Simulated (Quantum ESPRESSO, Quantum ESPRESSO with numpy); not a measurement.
**Carriers in Si**

How do electrons and holes move in Si? Find the band edges, their curvature and the transport coefficients against doping.

Main program and level: Quantum ESPRESSO 7.5; DFT PBEsol, scalar-relativistic, plane waves, GBRV ultrasoft pseudopotentials.

Experimental background.

For Si, diamond cubic (unstructured n-type silicon wafer, reference for black silicon, 300 K), “Enhanced near-infrared absorber: two-step fabricated structured black silicon and its device application” (2018, pmc:6179974) gives, by absorptance spectroscopy with Tauc analysis: band gap (indirect optical gap from Tauc plot of Kubelka-Munk function) 1.12 eV [Extrapolated Tauc tangent of Kubelka-Munk function at room temperature; phonon-assisted …].

Report form: the programs' logs are mostly left out.

### Step 1. Starting point

Symmetry: Fd-3m, No. 227, cubic system. The conventional cell has a = 5.431 Å, b = 5.431 Å, c = 5.431 Å, α = 90.00°, β = 90.00°, γ = 90.00°. Nearest to Si lie 4 Si at 2.35 Å.

### Step 2. A first look on a coarse mesh

A coarse mesh with broad smearing shows cheaply whether there is a gap and how far the cell is from rest. The later settings follow from it.

File probe.in:

```
 &control
    calculation='scf',
    prefix='x',
    outdir='./tmp',
    pseudo_dir='./pseudo',
    tprnfor=.true.,
    tstress=.true.,
    verbosity='high',
 /
 &system
    ibrav=0,
    nat=2,
    ntyp=1,
    ecutwfc=40.0,
    ecutrho=240.0,
    occupations='smearing',
    smearing='gaussian',
    degauss=0.01,
 /
 &electrons
    conv_thr=1.0d-07,
    mixing_beta=0.7,
    electron_maxstep=100,
 /
ATOMIC_SPECIES
 Si     28.0850  Si.upf
CELL_PARAMETERS angstrom
     0.000000000    2.715500000    2.715500000
     2.715500000    0.000000000    2.715500000
     2.715500000    2.715500000    0.000000000
ATOMIC_POSITIONS crystal
 Si     0.000000000   0.000000000   0.000000000
 Si     0.250000000   0.250000000   0.250000000
K_POINTS automatic
 6 6 6 0 0 0
```

Started as:

```console
> OMP_NUM_THREADS=1 mpirun -n 4 pw.x -nk 4 -in probe.in > probe.out
```

Wall time 2.2 s (4 MPI ranks of Arm Neoverse N1, shared host); peak memory 0.08 GiB.

This step gave:

- free energy: -260.1152 eV
- energy per atom: -130.0576 eV
- volume per atom: 20.02 Å³
- pressure: 0.132 GPa
- gap on the ground-state mesh: 0.5940 eV

The cell starts near rest (0.1 GPa), and the mesh shows a gap of 0.59 eV.

### Step 3. Relaxation

Band edges move by tens of meV for each per cent of volume, so cell and ions are relaxed before anything is read from the bands.

File relax.in:

```
 &control
    calculation='vc-relax',
    prefix='x',
    outdir='./tmp',
    pseudo_dir='./pseudo',
    tprnfor=.true.,
    tstress=.true.,
    forc_conv_thr=2.0d-05,
    etot_conv_thr=1.0d-07,
    nstep=40,
 /
 &system
    ibrav=0,
    nat=2,
    ntyp=1,
    ecutwfc=40.0,
    ecutrho=240.0,
    occupations='fixed',
    nbnd=6,
 /
 &electrons
    conv_thr=1.0d-11,
    mixing_beta=0.7,
    electron_maxstep=100,
 /
 &ions
 /
 &cell
    press_conv_thr=0.1,
 /
ATOMIC_SPECIES
 Si     28.0850  Si.upf
CELL_PARAMETERS angstrom
     0.000000000    2.715500000    2.715500000
     2.715500000    0.000000000    2.715500000
     2.715500000    2.715500000    0.000000000
ATOMIC_POSITIONS crystal
 Si     0.000000000   0.000000000   0.000000000
 Si     0.250000000   0.250000000   0.250000000
K_POINTS automatic
 10 10 10 0 0 0
```

Started as:

```console
> OMP_NUM_THREADS=1 mpirun -n 4 pw.x -nk 4 -in relax.in > relax.out
```

It took 11 s on 4 MPI ranks; peak memory 0.08 GiB.

Little changed from the start: no atom moved by 0.005 Å and no cell edge by 0.1 %.

This step gave:

```
free energy                  : -260.1401 eV
energy per atom              : -130.0701 eV
volume per atom              : 20.04 Å³
pressure                     : 0 GPa
gap on the ground-state mesh : 0.4761 eV
```

### Step 4. Ground state

The self-consistent density of the unstrained cell, on which its band runs build.

File scf.in:

```
 &control
    calculation='scf',
    prefix='x',
    outdir='./tmp',
    pseudo_dir='./pseudo',
    tprnfor=.true.,
    tstress=.true.,
 /
 &system
    ibrav=0,
    nat=2,
    ntyp=1,
    ecutwfc=40.0,
    ecutrho=240.0,
    occupations='fixed',
    nbnd=6,
 /
 &electrons
    conv_thr=1.0d-12,
    mixing_beta=0.7,
    electron_maxstep=100,
 /
ATOMIC_SPECIES
 Si     28.0850  Si.upf
CELL_PARAMETERS angstrom
     0.000000000    2.716060276    2.716060276
     2.716060276    0.000000000    2.716060276
     2.716060276    2.716060276    0.000000000
ATOMIC_POSITIONS crystal
 Si     0.000000000   0.000000000   0.000000000
 Si     0.250000000   0.250000000   0.250000000
K_POINTS automatic
 10 10 10 0 0 0
```

Started as:

```console
> OMP_NUM_THREADS=1 mpirun -n 4 pw.x -nk 4 -in scf.in > scf.out
```

It took 3.9 s on 4 MPI ranks; peak memory 0.08 GiB.

At this level the gap is 0.48 eV on the k-mesh of the self-consistent run, which can miss the band edges.

### Step 5. Band mesh and path

Transport needs the bands over the whole zone. They are solved at fixed density on 18×18×18 points, with empty bands.

File nscf.in:

```
 &control
  verbosity = 'high'
    calculation='nscf',
    prefix='x',
    outdir='./tmp',
    pseudo_dir='./pseudo',
 /
 &system
  nbnd = 12
    ibrav=0,
    nat=2,
    ntyp=1,
    ecutwfc=40.0,
    ecutrho=240.0,
    occupations='fixed',
 /
 &electrons
  diago_full_acc = .true.
  diago_thr_init = 1.0d-9
    conv_thr=1.0d-12,
    mixing_beta=0.7,
    electron_maxstep=100,
 /
ATOMIC_SPECIES
 Si     28.0850  Si.upf
CELL_PARAMETERS angstrom
     0.000000000    2.716060276    2.716060276
     2.716060276    0.000000000    2.716060276
     2.716060276    2.716060276    0.000000000
ATOMIC_POSITIONS crystal
 Si     0.000000000   0.000000000   0.000000000
 Si     0.250000000   0.250000000   0.250000000
K_POINTS automatic
 18 18 18 0 0 0
```

Started as:

```console
> OMP_NUM_THREADS=1 mpirun -n 4 pw.x -nk 4 -in nscf.in > nscf.out
```

The job ended after 13 s (4 MPI ranks; peak memory 0.08 GiB; 53 s of CPU time).

Numbers from this step:

```
gap on the band mesh : 0.4761 eV
```

### Step 6. Bands along a path

Eigenvalues along a path through the zone show the dispersion between the points of the mesh.

A path through the symmetry points, for the eye.

bands.in, as its differences from nscf.in of step 5:

```diff
@@ -2,3 +2,3 @@
   verbosity = 'high'
-    calculation='nscf',
+    calculation='bands',
     prefix='x',
@@ -32,3 +32,12 @@
  Si     0.250000000   0.250000000   0.250000000
-K_POINTS automatic
- 18 18 18 0 0 0
+K_POINTS crystal
+ 50
+   0.000000000  0.000000000  0.000000000 1
+   0.062500000  0.000000000  0.062500000 1
+   0.125000000  0.000000000  0.125000000 1
+   0.187500000  0.000000000  0.187500000 1
+   0.250000000  0.000000000  0.250000000 1
+   0.312500000  0.000000000  0.312500000 1
+   0.375000000  0.000000000  0.375000000 1
+   0.437500000  0.000000000  0.437500000 1
+      [... 42 more points cut here ...]
```

Started as:

```console
> OMP_NUM_THREADS=1 mpirun -n 4 pw.x -nk 4 -in bands.in > bands.out
```

Run time: 4.5 s. Hardware: 4 MPI ranks; peak memory 0.08 GiB.

Electronic bands along the path, in eV, zero at the Fermi or highest occupied level of the dense run; v1 is the highest filled band, c1 the lowest empty one:

```tsv
point	v3	v2	v1	c1	c2	c3	c4
Γ	0.00	0.00	0.00	2.52	2.52	2.52	3.30
halfway	-3.52	-1.91	-1.91	1.04	3.03	5.72	5.72
X	-7.83	-2.87	-2.87	0.60	0.60	10.05	10.05
halfway	-7.68	-3.57	-2.76	0.73	1.76	9.00	9.38
U	-7.24	-4.36	-2.44	1.10	4.05	7.42	7.95
jump to K	-7.24	-4.36	-2.44	1.10	4.05	7.42	7.95
halfway	-4.21	-2.82	-0.74	2.91	3.78	4.06	5.61
Γ	0.00	0.00	0.00	2.52	2.52	2.52	3.30
halfway	-3.95	-0.77	-0.77	1.96	3.46	3.46	6.83
L	-7.01	-1.20	-1.20	1.46	3.28	3.28	7.52
halfway	-6.81	-3.49	-2.18	3.00	3.05	5.86	7.04
W	-7.66	-3.90	-3.90	4.18	4.18	4.94	4.94
halfway	-7.75	-3.46	-3.46	1.88	1.88	7.78	7.78
X	-7.83	-2.87	-2.87	0.60	0.60	10.05	10.05
```

On this path the gap is indirect, 0.47 eV, with the valence top at Γ and the conduction bottom between Γ and X. The least direct gap is 2.52 eV.

### Step 7. Search between mesh points

An extremum need not lie on a mesh point. Small steps around each candidate give slope and curvature, and a Newton step moves towards the true extremum.

File bands.in:

```
 &control
  verbosity = 'high'
    calculation='bands',
    prefix='x',
    outdir='./tmp',
    pseudo_dir='./pseudo',
 /
 &system
  nbnd = 12
    ibrav=0,
    nat=2,
    ntyp=1,
    ecutwfc=40.0,
    ecutrho=240.0,
    occupations='fixed',
 /
 &electrons
  diago_full_acc = .true.
  diago_thr_init = 1.0d-9
    conv_thr=1.0d-12,
    mixing_beta=0.7,
    electron_maxstep=100,
 /
ATOMIC_SPECIES
 Si     28.0850  Si.upf
CELL_PARAMETERS angstrom
     0.000000000    2.716060276    2.716060276
     2.716060276    0.000000000    2.716060276
     2.716060276    2.716060276    0.000000000
ATOMIC_POSITIONS crystal
 Si     0.000000000   0.000000000   0.000000000
 Si     0.250000000   0.250000000   0.250000000
K_POINTS crystal
 19
   0.000000000  0.444444444  0.444444444 1
   0.000000000  0.468500706  0.468500706 1
   0.024056261  0.444444444  0.468500706 1
   0.024056261  0.468500706  0.444444444 1
   0.017010345  0.461454790  0.478465135 1
  -0.017010345  0.461454790  0.444444444 1
   0.017010345  0.478465135  0.461454790 1
  -0.017010345  0.444444444  0.461454790 1
   0.034020691  0.461454790  0.461454790 1
   0.000000000  0.427434099  0.461454790 1
   0.000000000  0.420388183  0.420388183 1
  -0.024056261  0.444444444  0.420388183 1
  -0.024056261  0.420388183  0.444444444 1
  -0.017010345  0.427434099  0.410423754 1
   0.017010345  0.427434099  0.444444444 1
  -0.017010345  0.410423754  0.427434099 1
   0.017010345  0.444444444  0.427434099 1
  -0.034020691  0.427434099  0.427434099 1
   0.000000000  0.461454790  0.427434099 1
```

Wall time 2.2 s (4 MPI ranks); peak memory 0.08 GiB; 8.7 s of CPU time.

### Step 8. Search between mesh points

File bands.in:

```
 &control
  verbosity = 'high'
    calculation='bands',
    prefix='x',
    outdir='./tmp',
    pseudo_dir='./pseudo',
 /
 &system
  nbnd = 12
    ibrav=0,
    nat=2,
    ntyp=1,
    ecutwfc=40.0,
    ecutrho=240.0,
    occupations='fixed',
 /
 &electrons
  diago_full_acc = .true.
  diago_thr_init = 1.0d-9
    conv_thr=1.0d-12,
    mixing_beta=0.7,
    electron_maxstep=100,
 /
ATOMIC_SPECIES
 Si     28.0850  Si.upf
CELL_PARAMETERS angstrom
     0.000000000    2.716060276    2.716060276
     2.716060276    0.000000000    2.716060276
     2.716060276    2.716060276    0.000000000
ATOMIC_POSITIONS crystal
 Si     0.000000000   0.000000000   0.000000000
 Si     0.250000000   0.250000000   0.250000000
K_POINTS crystal
 19
   0.000000000  0.425271625  0.425271625 1
   0.000000000  0.433290379  0.433290379 1
   0.008018754  0.425271625  0.433290379 1
   0.008018754  0.433290379  0.425271625 1
   0.005670115  0.430941740  0.436611855 1
  -0.005670115  0.430941740  0.425271625 1
   0.005670115  0.436611855  0.430941740 1
  -0.005670115  0.425271625  0.430941740 1
   0.011340230  0.430941740  0.430941740 1
   0.000000000  0.419601510  0.430941740 1
   0.000000000  0.417252871  0.417252871 1
  -0.008018754  0.425271625  0.417252871 1
  -0.008018754  0.417252871  0.425271625 1
  -0.005670115  0.419601510  0.413931395 1
   0.005670115  0.419601510  0.425271625 1
  -0.005670115  0.413931395  0.419601510 1
   0.005670115  0.425271625  0.419601510 1
  -0.011340230  0.419601510  0.419601510 1
   0.000000000  0.430941740  0.419601510 1
```

The job ended after 2.2 s (4 MPI ranks; peak memory 0.08 GiB; 8.5 s of CPU time).

### Step 9. Curvature at the band edges

The curvature is taken from levels at small steps around each extremum, in 13 directions and at two step lengths.

File bands.in:

```
 &control
  verbosity = 'high'
    calculation='bands',
    prefix='x',
    outdir='./tmp',
    pseudo_dir='./pseudo',
 /
 &system
  nbnd = 12
    ibrav=0,
    nat=2,
    ntyp=1,
    ecutwfc=40.0,
    ecutrho=240.0,
    occupations='fixed',
 /
 &electrons
  diago_full_acc = .true.
  diago_thr_init = 1.0d-9
    conv_thr=1.0d-12,
    mixing_beta=0.7,
    electron_maxstep=100,
 /
ATOMIC_SPECIES
 Si     28.0850  Si.upf
CELL_PARAMETERS angstrom
     0.000000000    2.716060276    2.716060276
     2.716060276    0.000000000    2.716060276
     2.716060276    2.716060276    0.000000000
ATOMIC_POSITIONS crystal
 Si     0.000000000   0.000000000   0.000000000
 Si     0.250000000   0.250000000   0.250000000
K_POINTS crystal
 159
   0.000000000  0.422441539  0.422441539 1
   0.000000000  0.439732516  0.439732516 1
   0.017290977  0.422441539  0.439732516 1
   0.017290977  0.439732516  0.422441539 1
   0.012226567  0.434668106  0.446894673 1
  -0.012226567  0.434668106  0.422441539 1
   0.012226567  0.446894673  0.434668106 1
  -0.012226567  0.422441539  0.434668106 1
      [... 151 more points cut here ...]
```

Wall time 13 s (4 MPI ranks); peak memory 0.08 GiB; 50 s of CPU time.

Numbers from this step:

* gap: 0.4655 eV
* least direct gap at the extrema: 2.521 eV

Principal masses from central differences at 0.008 and 0.03 1/Å; none where several bands meet, where no mass tensor could be fitted or where the gap at the point is too small for a parabola; 0.04 and 0.08 1/Å away from Γ, extrapolated to zero step, since the plane-wave count jumps with k. Band extrema:

```tsv
band	point	k1	k2	k3	valleys in the zone	degeneracy	E - E_VBM (eV)	direct gap there (eV)	m1 (m_e)	m2 (m_e)	m3 (m_e)	DOS mass of one valley (m_e)	conductivity mass (m_e)	non-parabolicity (1/eV)
conduction	Γ-X 0.84	0	0.4224	0.4224	6	1	0.4655	3.242	0.189	0.189	0.941	0.323	0.258	-
conduction	L	0	0	0.5	4	1	1.462	2.666	0.125	0.125	1.82	0.306	0.182	-
valence	Γ	0	0	0	1	3	0	2.521	-	-	-	-	-	-
```

Cartesian directions of the cell. Directional masses, by row:

```tsv
band	point	branch from the edge	offset from the edge (eV)	m along 100 (m_e)	m along 010 (m_e)	m along 001 (m_e)	m along 110 (m_e)	m along 101 (m_e)	m along 011 (m_e)	m along 111 (m_e)
conduction	Γ-X 0.84	1	0	0.947	0.189	0.189	0.315	0.315	0.189	0.257
conduction	L	1	0	0.182	0.182	0.182	0.331	0.126	0.126	0.14
valence	Γ	1	0	0.26	0.26	0.26	2.7	2.7	2.7	0.656
valence	Γ	2	0	0.26	0.26	0.26	0.26	0.26	0.26	0.656
valence	Γ	3	0	0.166	0.166	0.166	0.105	0.105	0.105	0.0936
```

The band alignment (eV, zero at the valence-band maximum):

```tsv
	energy (eV)
conduction Γ-X 0.84	0.47
conduction L	1.46
valence Γ	0.00
valence Γ	0.00
valence Γ	0.00
```

The refined gap is 0.466 eV, 11 meV under the value on the ground-state mesh, which misses an extremum. The valence top is threefold here, which spin–orbit coupling would split.

### Step 10. Transport from the interpolated bands

Boltzmann transport with one relaxation time: doping only moves the chemical potential, and τ drops out of the Seebeck and Hall coefficients.

This step: DFT PBEsol, scalar-relativistic, plane waves, GBRV ultrasoft pseudopotentials (Quantum ESPRESSO with numpy post-processing).

Numbers from this step:

- hole density-of-states mass at 300 K: 0.96 m_e, all valleys
- electron density-of-states mass at 300 K: 1.07 m_e, all valleys; rough where light
- gap used: 0.4655 eV

(Part 1 of 2 ends here.)

[Launcher and loader lines and one remark on files are left out of these logs.]

[Logs are printed without paths, hosts, clocks, repeated set-up lines and the standing remarks that a program may print on its own settings, such as how far it seeks lower states.]

[Hosts, paths, dates, database ids (printed as entryN), source tags and the programs' standing remarks are cut or masked in the printed files.]
